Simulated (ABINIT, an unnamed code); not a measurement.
# GeS (Pnma): one GW calculation in two programs, part 2 of 2

Aim: repeat a many-body step on GeS (Pnma) in a second program.

ABINIT 10.8.3 and the unnamed code; PBE and many-body steps on it, plane waves. Known limits of the many-body steps: not at the basis limit; no spin-orbit coupling; coarse k mesh.

So far. Step 4 (ABINIT, norm-conserving, Godby-Needs plasmon pole): The gap on the mesh goes from 1.13 eV to 1.69 eV, a correction of +0.56 eV. Step 5 (unnamed code, norm-conserving, Godby-Needs plasmon pole): Against G0W0 in ABINIT (1×4×4 mesh, 193 bands, screening to 141.5 eV, Godby-Needs plasmon pole), the gap moves by −0.088 eV.

### Step 6. The unnamed code, PAW, contour deformation

This step: G0W0 on PBE, plane waves, PAW.

The input, input.yaml:

```yaml
crystal:
  lattice:
    - [10.481, 0.0, 0.0]
    - [0.0, 3.646, 0.0]
    - [0.0, 0.0, 4.299]
  atoms:
    - { symbol: Ge, position: [0.1221, 0.25, 0.1277] }
    - { symbol: Ge, position: [0.3779, 0.75, 0.6277] }
    - { symbol: Ge, position: [0.6221, 0.25, 0.3723] }
    - { symbol: Ge, position: [0.8779, 0.75, 0.8723] }
    - { symbol: S, position: [0.8495, 0.25, 0.5023] }
    - { symbol: S, position: [0.6505, 0.75, 0.0023] }
    - { symbol: S, position: [0.3495, 0.25, 0.9977] }
    - { symbol: S, position: [0.1505, 0.75, 0.4977] }
kpoints:
  mp_grid: { grid: [1, 4, 4] }
hamiltonian:
  xc: pbe
scf:
  occupations: { method: fixed }
gw:
  n_empty_bands: 137
  ecut_chi: 141.5
  qp_bands: [v2, c2]
  qp_kpoints: [[0.0, 0.0, 0.0]]
  screening: { model: contour_deformation }
```

Started as:

```sh
$ dft run input.yaml --threads 16 --pin off --max-ram 29491MiB --backend cpu --events-out ev --progress --plain --runs-dir out
```

Numbers of over 12 decimals in the logs are rounded to 6 here.

The program printed:

```text
[...]
Crystal: 8 atoms, lattice volume = 164.281 Å³
Basis set: ecut = 420 eV, 3225 PW (Γ)
Bands: 48, of which v1, the nominal top of the filled ones, is band 40 counted from 1 (39 counted from 0)
Symmetry: 8 space group operations
[...]
k-points: 9 of 16
[...]
SCF iter   1: F=—  HF=-20789.860265 eV  |F-HF|=—  |Δ(HF+E_count)|=         —  Δρ=2.39e-3  dr2=6.17e-3  ethr=1.77e-3  ⟨swp⟩=5.1  Hψ=1420  notcnv=0  defer=46
[...]
SCF iter   6: F=-20789.859338 eV  HF=-20789.859338 eV  |F-HF|=5.40e-8  |Δ(HF+E_count)|=   6.38e-7  Δρ=6.19e-6  dr2=5.09e-8  ethr=1.25e-10  ⟨swp⟩=7.2  Hψ=1839  notcnv=0
SCF 1 converged in 6 iterations: F = -20789.859338 eV  dr2 = 5.09e-8
[...]
NSCF: frozen V_eff on 9 k-points
G₀W₀ screening: q 1/9
[... further progress lines ...]
[...]
SCF converged after 6 iterations
Free energy (F): -20789.859338 eV
[...]
Internal energy: -20789.859338 eV  (E = F + TS)
E sigma→0 (E₀):  -20789.859338 eV
Fermi energy:    7.591255 eV
[...]
--- Band table (eV; the first three rows and the last of 9) ---
  k-point 0: bands = [... 36 lower, 5.9270, 6.7292, 6.7508, 7.5913, 8.6962, 10.1577, 10.3672, 10.6372, ... 4 higher]
  k-point 1: bands = [... 36 lower, 5.9679, 6.5404, 7.3332, 7.4983, 9.0996, 9.4787, 10.0330, 10.3813, ... 4 higher]
  k-point 2: bands = [... 36 lower, 6.6296, 6.6296, 7.3954, 7.3954, 9.3160, 9.3160, 10.1783, 10.1783, ... 4 higher]
  k-point 8: bands = [... 36 lower, 5.4050, 5.4050, 6.2109, 6.2109, 10.7305, 10.7305, 10.9115, 10.9115, ... 4 higher]
--- G₀W₀: contour deformation, 6 samples at zero and on the imaginary axis and 1 off it, 16 q-points, 137 empty bands' worth ---
[...]
0    39      6.7508   -16.8252     2.1646   -14.5738  0.7376     6.6639     6.6641  root
     0    40      7.5913   -17.2273     1.7897   -15.4751  0.7454     7.6287     7.6287  root
     0    41      8.6962    -8.0411    -3.7098   -12.1529  0.7661     9.1009     9.0983  root
     0    42     10.1577    -7.8005    -3.7952   -11.9639  0.7655    10.5281    10.5258  root
```

Run time: 15 s. Hardware: 16 threads of Arm Neoverse V1, shared host; peak memory 1.2 GiB; 3.4 min of CPU time.

This step gave:

```yaml
g0w0_gap_on_the_points_computed: 1.470 eV
starting_gap_on_the_mesh: 1.105 eV
z_at_the_valence_top: 0.7454
z_at_the_conduction_bottom: 0.7661
k_of_the_valence_top: 0, 0, 0
k_of_the_conduction_bottom: 0, 0, 0
gap_by_the_linearised_equation: 1.472 eV
```

Against G0W0 in ABINIT (1×4×4 mesh, 193 bands, screening to 141.5 eV, Godby-Needs plasmon pole), the gap moves by −0.221 eV.

### Step 7. The unnamed code, norm-conserving, contour deformation

This step: G0W0 on PBE, plane waves, norm-conserving pseudopotentials.

Changes to input.yaml since step 6:

```diff
@@ -18,2 +18,3 @@
   xc: pbe
+  pseudopotentials: { kind: nc, accuracy: stringent }
 scf:
@@ -26 +27,4 @@
   screening: { model: contour_deformation }
+  pair_densities: pseudo
+basis:
+  ecutwfc: 1523.84
```

The program printed:

```text
[...]
Crystal: 8 atoms, lattice volume = 164.281 Å³
Basis set: ecut = 1523.84 eV, 22179 PW (Γ)
Bands: 68, of which v1, the nominal top of the filled ones, is band 56 counted from 1 (55 counted from 0)
Symmetry: 8 space group operations
[...]
k-points: 9 of 16
[...]
k-point 8: bands = [... 52 lower, 6.3762, 6.3762, 7.1829, 7.1829, 11.7027, 11.7027, 11.8859, 11.8859, ... 8 higher]
[...]
0    55      7.7222   -15.2190     2.1787   -12.8160  0.7366     7.4968     7.4979  root
     0    56      8.5620   -15.4335     1.8125   -13.4863  0.7442     8.4271     8.4274  root
     0    57      9.6708    -7.3078    -3.6957   -11.3820  0.7660    10.0515    10.0493  root
     0    58     11.1340    -6.9719    -3.7961   -11.1041  0.7651    11.4721    11.4702  root
[key lines of the parts left out:]
SCF converged after 8 iterations
Free energy (F): -31637.510486 eV
Fermi energy:    8.562048 eV
```

Elapsed: 43 s, on 16 threads; peak memory 4.8 GiB.

This step gave:

| Property | Result |
| --- | --- |
| G0W0 gap on the points computed | 1.622 eV |
| starting gap on the mesh | 1.109 eV |
| k of the valence top | 0, 0, 0 |
| k of the conduction bottom | 0, 0, 0 |
| gap by the linearised equation | 1.624 eV |

Against G0W0 in the unnamed code (1×4×4 mesh, 177 bands, screening to 141.5 eV, contour deformation), the gap moves by +0.152 eV.

### Step 8. The runs together

Times are wall times on the hardware named with each run, good to a factor of about two. A run's time includes the screening step that it read.

```csv
run,mesh,bands,screening cutoff (eV),DFT gap (eV),gap on the mesh (eV),direct (eV),ε∞ used,time
"ABINIT, norm-conserving, Godby-Needs plasmon pole",1×4×4,193,141.5,1.131,1.691,1.691,11.82,-
"unnamed code, norm-conserving, Godby-Needs plasmon pole",1×4×4,193,141.5,1.109,1.603,-,15.98,35 s
"unnamed code, PAW, contour deformation",1×4×4,177,141.5,1.105,1.470,-,16.03,15 s
"unnamed code, norm-conserving, contour deformation",1×4×4,193,141.5,1.109,1.622,-,15.98,43 s
```

### Step 9. Summary of results

- ABINIT, norm-conserving, Godby-Needs plasmon pole: 1.691 eV
- unnamed code, norm-conserving, Godby-Needs plasmon pole: 1.603 eV
- unnamed code, PAW, contour deformation: 1.470 eV
- unnamed code, norm-conserving, contour deformation: 1.622 eV
- known limits: not at the basis limit; no spin-orbit coupling; coarse k mesh

What this shows: unnamed code, norm-conserving, Godby-Needs plasmon pole lies −0.088 eV from ABINIT, norm-conserving, Godby-Needs plasmon pole; the starts differ by −0.022 eV and the shifts by −0.066 eV. The unnamed code, PAW, contour deformation lies −0.221 eV from ABINIT, norm-conserving, Godby-Needs plasmon pole; the starts differ by −0.026 eV and the shifts by −0.196 eV. The unnamed code, norm-conserving, contour deformation lies −0.069 eV from ABINIT, norm-conserving, Godby-Needs plasmon pole; the starts differ by −0.022 eV and the shifts by −0.047 eV. Rows with PAW differ in potentials and in the treatment of core-valence exchange; only pairs with norm-conserving files and the same frequency model test the programs themselves. The unnamed code builds its density on the GW mesh itself and its time holds the whole chain; ABINIT read a density from a denser mesh. Bands and cutoff are finite, so the gap is not at the basis limit. The miss can reach some tenths of an eV and take either sign; the mesh is an error of its own. In the G0W0 runs levels were corrected at 1 k point alone, so a gap called «on the mesh» is the least over those, and an edge elsewhere would be missed. The 1×4×4 mesh is coarse for this cell (its supercell is 10 Å along the shortest edge). The RPA ε∞ on it, from the PBE start, is 11.44, 12.22 and 24.30; such meshes misread the long-range screening, most where the gap is narrow. The many-body steps are scalar-relativistic: spin-orbit coupling is not in them.

[Paths, hosts, dates, memory and timing lines, banners, echoed tables and standing remarks are left out of the program output.]

[Logs are printed without paths, hosts, clocks, repeated set-up lines and the standing remarks that a program may print on its own settings, such as how far it seeks lower states.]

[Runs of the session that timed out or met a known fault of the program may be left out.]

[Hosts, paths, dates, database ids (printed as entryN), source tags and the programs' standing remarks are cut or masked in the printed files.]

[G0W0 gaps are taken among the corrected bands and points alone; a level outside them can change the order at an edge.]

[Where the unnamed code stands beside ABINIT at settings called matched, ABINIT's density can come from a denser mesh and the files from another edition; pairs whose starting gaps differed by over 0.03 eV were left out, so agreement reads better than it is.]
